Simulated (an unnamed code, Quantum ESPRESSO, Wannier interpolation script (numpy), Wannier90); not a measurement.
# CrPdO2: anomalous Hall and Nernst conductivities from Wannier functions, part 2 of 2

How large a transverse current does the Berry curvature of CrPdO2 drive, and how does it follow the filling?

unnamed code; PBE with U = 3.5 eV on Cr, plane waves, spinors with spin–orbit coupling; Wannier interpolation.

So far. Step 2 (SCF on spinors): The run ends ferromagnetic, in the typed pattern. Step 3 (Wannier functions): The run wrote the overlaps, projections and energies for the next step.

## Step 4: Sums over the zone

Level of this step: Wannier interpolation of PBE+U plane-wave DFT on spinors with spin-orbit coupling, norm-conserving fully relativistic potentials; rigid bands, intrinsic parts; majority spin along the axis (Wannier interpolation script (numpy)).

Now the model is summed over the zone. Several meshes show the convergence; the finer ones use the symmetry of the state to skip equivalent points.

A script picks the subspace from the projections, lowers the spread by a short descent, and takes spin and orbital operators from the orthonormalised projections. Pairs of states closer than 0.02 eV are damped in the spin and orbital sums (the key broadening serves the optics alone). Meshes are rounded to multiples of the Wannier mesh, and the results are averaged over the point group, which imposes its zeros and equalities. The tops of the windows are set anew from the energies on the Wannier mesh. Vectors are given as (σ_yz, σ_zx, σ_xy). The axis is that of the majority spin, which the programs print as a positive magnetization (up less down electrons); the magnetic moment of electrons points against their spin, so papers that count along it give the other sign.

berry.in

```
seed = w
model = projections
fermi_energy = 13.51119
temperature = 300
threads = 4
electrons = 28
moments = -0.000 -0.000 2.672  0.000 0.000 -0.041  0.000 0.000 0.373  0.000 0.000 0.373
meshes = 20 20 20  45 45 45  70 70 70
reduce_mesh = true
outer_window = -6.58 29.13
frozen_window = -6.58 16.51
subspace_iterations = 15
spread_steps = 150
start = atomic
broadening = 0.1
plane = -0.5 -0.5 -0.0  1 0 0  0 1 0
plane_points = 61
node_window = 0.2
node_mesh = 10
tight_binding_limit = true
bands_file = bands.tsv
path = 0 0 0  0.5 0.5 0.5  0.82004317 0.17995683 0.5  0.5 -0.17995683 0.17995683  0.5 -0 -0  0 0 0
check_window = 1.5
```

Run with:

```sh
python berry.py berry.in
```

The program printed:

```text
Wannier interpolation of Berry-phase quantities

 bands 68, functions 40, k-points 125 (5 5 5), neighbours 8
 states in the outer window: 44 to 51; frozen: 29 to 32
 subspace: Omega_I = 31.4684 A^2 after 15 iterations; least singular value of the projections 2.12e-01; spread descent 134 steps; share on the trial orbitals 0.9918
 total spread 38.2971 A^2
   n      centre (A)                     spread (A^2)
   1    0.0000    0.0000    9.0288     2.9812
   2    0.0000    0.0001    9.0243     4.3511
   3    0.0000    0.0000    9.0291     0.5960
   4    0.0000    0.0001    9.0290     0.6815
   5    0.0000    0.0000    9.0291     0.5890
   6    0.0000    0.0001    9.0292     0.5780
[...]
sums are averaged over 12 operations of the point group (6 with time reversal)
 Fermi level of the model for 28 electrons at 300 K: 13.6955 eV (+184 meV from the typed one)

 bands on the path within 1.5 eV of the Fermi level: miss against the run's own, r.m.s. 57.6 meV, largest 383 meV (726 levels)
 model ready after 44 s

 anomalous Hall conductivity at the Fermi level (S/cm)
   mesh            T = 0: yz          zx          xy    |  T: yz          zx          xy       seconds   points summed
   20   20   20          0.0         0.0         3.2  |         0.0         0.0         2.4       8.4      8000
   45   45   45          0.0         0.0       -23.0  |         0.0         0.0       -22.5      11.4     10625
   70   70   70          0.0         0.0       -23.2  |         0.0         0.0       -21.8      37.0     36000
 mesh 20 20 20: spin Hall z:xy x:yz y:zx     120.1      10.0     -11.1; orbital     306.0    -216.0    -392.7; Nernst   0.000   0.000   0.066
 mesh 45 45 45: spin Hall z:xy x:yz y:zx     125.9     -22.1     -11.1; orbital     304.3    -218.3    -387.8; Nernst   0.000   0.000  -0.038
 mesh 70 70 70: spin Hall z:xy x:yz y:zx     125.1     -10.5     -11.2; orbital     304.0    -217.7    -389.1; Nernst   0.000   0.000  -0.005
 without the off-diagonal position elements, mesh 45 45 45, at T:         0.0         0.0        -6.6
 largest part removed by the averaging on the shifted mesh 20 20 20 (noise of model and mesh): ahc 0, shc 12, ohc 12

 at the Fermi level, T = 300 K: states below 28.001, density of states 0.583 /eV a cell
 anomalous Nernst conductivity yz zx xy (A/(m K)):     0.000     0.000    -0.005
 plasma energies xx yy zz (eV):    4.368    4.368    0.776
 spin moment of the model (muB):    0.000    0.000    2.919
 orbital moment about the atoms (muB):   0.0000   0.0000  -0.0224
 spin Hall conductivity ((hbar/e) S/cm); rows current, columns field
   x       -30.2        0.0        0.0
             0.0       30.2      -10.5
             0.0       11.2        0.0
   y         0.0       30.2       10.5
            30.2        0.0        0.0
           -11.2        0.0        0.0
   z         0.0      125.1        0.0
          -125.1        0.0        0.0
             0.0        0.0        0.0
 orbital (atom-centred) Hall conductivity ((hbar/e) S/cm); rows current, columns field
   x       -90.2        0.0        0.0
             0.0       90.2     -217.7
             0.0      389.1        0.0
   y         0.0       90.2      217.7
            90.2        0.0        0.0
          -389.1        0.0        0.0
   z         0.0      304.0        0.0
          -304.0        0.0        0.0
             0.0        0.0        0.0
[...]
curvature map on 61 x 61 points: largest |Omega| x y z (A^2)        1.4        0.9        4.7

 touching points of neighbouring bands within 0.2 eV: 0 found (7 s; the search isn't exhaustive)
    k (fractional)              lower band  E-EF (eV)  Chern number

 done after 126 s
```

It took 2.1 min on 4 threads of Arm Neoverse V1, shared host; peak memory 0.74 GiB; 5.5 min of CPU time.

The model misses the run's bands near the Fermi energy by more than 50 meV r.m.s. or 400 meV, so its sums are not taken as properties.

Numbers from this step:

```
least singular value of the projections            : 0.2118
miss along the path near the Fermi energy, r.m.s.  : 0.05756 eV
miss along the path near the Fermi energy, largest : 0.3830 eV
```

## Step 5: A variant

One choice of the model is changed to see whether the results hang on it: a long subspace iteration.

berry.in

```
seed = w
model = projections
fermi_energy = 13.51119
temperature = 300
threads = 4
electrons = 28
moments = -0.000 -0.000 2.672  0.000 0.000 -0.041  0.000 0.000 0.373  0.000 0.000 0.373
meshes = 20 20 20  45 45 45
reduce_mesh = true
outer_window = -6.58 29.13
frozen_window = -6.58 16.51
spread_steps = 150
start = atomic
broadening = 0.1
subspace_iterations = 120
bands_file = bands.tsv
path = 0 0 0  0.5 0.5 0.5  0.82004317 0.17995683 0.5  0.5 -0.17995683 0.17995683  0.5 -0 -0  0 0 0
check_window = 1.5
```

Run with:

```sh
python berry.py berry.in
```

The program printed:

```text
Wannier interpolation of Berry-phase quantities

 bands 68, functions 40, k-points 125 (5 5 5), neighbours 8
 states in the outer window: 44 to 51; frozen: 29 to 32
 subspace: Omega_I = 29.4235 A^2 after 120 iterations; least singular value of the projections 7.44e-03; spread descent 99 steps; share on the trial orbitals 0.9792
 total spread 44.6619 A^2
   n      centre (A)                     spread (A^2)
   1    0.0004   -0.0002    9.0292     2.9580
   2    0.0012   -0.0007    9.0216     8.3185
   3   -0.0001    0.0001    9.0291     0.5925
   4    0.0000    0.0000    9.0309     0.6602
   5    0.0000    0.0000    9.0291     0.5766
   6    0.0000   -0.0026    9.0255     0.5673
[...]
sums are averaged over 12 operations of the point group (6 with time reversal)
 Fermi level of the model for 28 electrons at 300 K: 13.7093 eV (+198 meV from the typed one)

 bands on the path within 1.5 eV of the Fermi level: miss against the run's own, r.m.s. 40.1 meV, largest 349 meV (705 levels)
 model ready after 50 s

 anomalous Hall conductivity at the Fermi level (S/cm)
   mesh            T = 0: yz          zx          xy    |  T: yz          zx          xy       seconds   points summed
   20   20   20          0.0         0.0        -1.9  |         0.0         0.0        -5.3       8.4      8000
   45   45   45          0.0         0.0       -17.1  |         0.0         0.0       -16.0      11.4     10625
 mesh 20 20 20: spin Hall z:xy x:yz y:zx     111.0       4.0     -10.2; orbital     325.1    -226.5    -392.9; Nernst   0.000   0.000   0.144
 mesh 45 45 45: spin Hall z:xy x:yz y:zx     109.4     -13.1     -11.8; orbital     336.1    -229.8    -391.3; Nernst   0.000   0.000   0.000
 largest part removed by the averaging on the shifted mesh 20 20 20 (noise of model and mesh): ahc 1, shc 79, ohc 13

 at the Fermi level, T = 300 K: states below 28.003, density of states 0.568 /eV a cell
[...]
plasma energies xx yy zz (eV):    4.620    4.620    0.663
 spin moment of the model (muB):    0.000    0.000    2.908
 orbital moment about the atoms (muB):   0.0000   0.0000  -0.0238
 spin Hall conductivity ((hbar/e) S/cm); rows current, columns field
   x       149.5        0.0        0.0
             0.0     -149.5      -13.1
             0.0       11.8        0.0
   y         0.0     -149.5       13.1
          -149.5        0.0        0.0
           -11.8        0.0        0.0
   z         0.0      109.4        0.0
          -109.4        0.0        0.0
             0.0        0.0        0.0
 orbital (atom-centred) Hall conductivity ((hbar/e) S/cm); rows current, columns field
   x       -65.8        0.0        0.0
             0.0       65.8     -229.8
             0.0      391.3        0.0
   y         0.0       65.8      229.8
            65.8        0.0        0.0
          -391.3        0.0        0.0
   z         0.0      336.1        0.0
          -336.1        0.0        0.0
             0.0        0.0        0.0
[...]
done after 70 s
```

It took 70 s on 4 threads; peak memory 0.73 GiB; 2.2 min of CPU time.

This step gave:

```yaml
gauge_invariant_spread: 29.42 Å²
miss_along_the_path_near_the_fermi_energy_r_m_s: 0.04010 eV
miss_along_the_path_near_the_fermi_energy_largest: 0.3489 eV
total_spread: 44.66 Å²
```

On the same mesh the Hall value goes from -22.5 to -16.0 S/cm, a change of 29 %, so this choice matters. The Nernst value goes from -0.038 to -4.6e-6 A/(m K).

## Step 6: Another try

One choice of the model is changed to see whether the results hang on it: another start of the spread descent.

Changes to berry.in since step 5:

```diff
@@ -11,6 +11,6 @@
 frozen_window = -6.58 16.51
+subspace_iterations = 15
 spread_steps = 150
-start = atomic
 broadening = 0.1
-subspace_iterations = 120
+start = sp3
 bands_file = bands.tsv
```

Run with:

```sh
python berry.py berry.in
```

The program printed:

```text
Wannier interpolation of Berry-phase quantities

 bands 68, functions 40, k-points 125 (5 5 5), neighbours 8
 states in the outer window: 44 to 51; frozen: 29 to 32
 subspace: Omega_I = 31.4684 A^2 after 15 iterations; least singular value of the projections 2.12e-01; spread descent 150 steps; share on the trial orbitals 0.9918
 total spread 38.1465 A^2
   n      centre (A)                     spread (A^2)
   1    0.0000    0.0000    9.0291     2.9874
   2   -0.0007    0.0025    9.0292     4.3604
   3    0.0000    0.0000    9.0291     0.5900
   4    0.0000    0.0000    9.0291     0.6703
   5    0.0000    0.0000    9.0291     0.5954
   6   -0.0001    0.0000    9.0292     0.5847
[...]
sums are averaged over 12 operations of the point group (6 with time reversal)
 Fermi level of the model for 28 electrons at 300 K: 13.6988 eV (+188 meV from the typed one)

 bands on the path within 1.5 eV of the Fermi level: miss against the run's own, r.m.s. 53.5 meV, largest 322 meV (724 levels)
 model ready after 43 s

 anomalous Hall conductivity at the Fermi level (S/cm)
   mesh            T = 0: yz          zx          xy    |  T: yz          zx          xy       seconds   points summed
   20   20   20          0.0         0.0         4.0  |         0.0         0.0         3.1       8.5      8000
   45   45   45          0.0         0.0        -5.1  |         0.0         0.0        -4.8      11.4     10625
 mesh 20 20 20: spin Hall z:xy x:yz y:zx     119.2       9.0     -11.3; orbital     288.6    -215.6    -392.1; Nernst   0.000   0.000   0.072
 mesh 45 45 45: spin Hall z:xy x:yz y:zx     123.7     -20.5     -11.3; orbital     285.8    -218.0    -388.0; Nernst   0.000   0.000  -0.012
 largest part removed by the averaging on the shifted mesh 20 20 20 (noise of model and mesh): ahc 0, shc 21, ohc 7

 at the Fermi level, T = 300 K: states below 28.003, density of states 0.669 /eV a cell
 anomalous Nernst conductivity yz zx xy (A/(m K)):     0.000     0.000    -0.012
 plasma energies xx yy zz (eV):    4.776    4.776    0.768
 spin moment of the model (muB):    0.000    0.000    2.915
 orbital moment about the atoms (muB):   0.0000   0.0000  -0.0229
 spin Hall conductivity ((hbar/e) S/cm); rows current, columns field
   x       -46.1        0.0        0.0
             0.0       46.1      -20.5
             0.0       11.3        0.0
   y         0.0       46.1       20.5
            46.1        0.0        0.0
           -11.3        0.0        0.0
   z         0.0      123.7        0.0
          -123.7        0.0        0.0
             0.0        0.0        0.0
 orbital (atom-centred) Hall conductivity ((hbar/e) S/cm); rows current, columns field
   x       -87.8        0.0        0.0
             0.0       87.8     -218.0
             0.0      388.0        0.0
   y         0.0       87.8      218.0
            87.8        0.0        0.0
          -388.0        0.0        0.0
   z         0.0      285.8        0.0
          -285.8        0.0        0.0
             0.0        0.0        0.0
[...]
done after 63 s
```

The job ended after 63 s (4 threads; peak memory 0.74 GiB).

Numbers from this step:

| Item | Value |
| --- | --- |
| gauge-invariant spread | 31.47 Å² |
| miss along the path near the Fermi energy, r.m.s. | 0.05346 eV |
| miss along the path near the Fermi energy, largest | 0.3219 eV |
| total spread | 38.15 Å² |

The miss along the path goes from 58 to 53 meV r.m.s. That is beyond the limits, so its sums don't count.

## Step 7: What came out

```yaml
hall_conductivities: none obtained
```

What this shows: No Hall value is taken from this chain: the model missed its limits, as told above.

[Logs and program files are shortened in this print: banners, set-up blocks, solver, clock and traceback lines can be left out without a mark of their own.]

[Logs are printed without paths, hosts, clocks, repeated set-up lines and the standing remarks that a program may print on its own settings, such as how far it seeks lower states.]

[Hosts, paths, dates, database ids (printed as entryN), source tags and the programs' standing remarks are cut or masked in the printed files.]

[Where a cell is said to come from a database of computed structures, the database is the Materials Project.]

[Lattice constants of own cells that a recipe calls measured were typed without a cited source.]

[This study's Quantum ESPRESSO runs used version 7.5.]
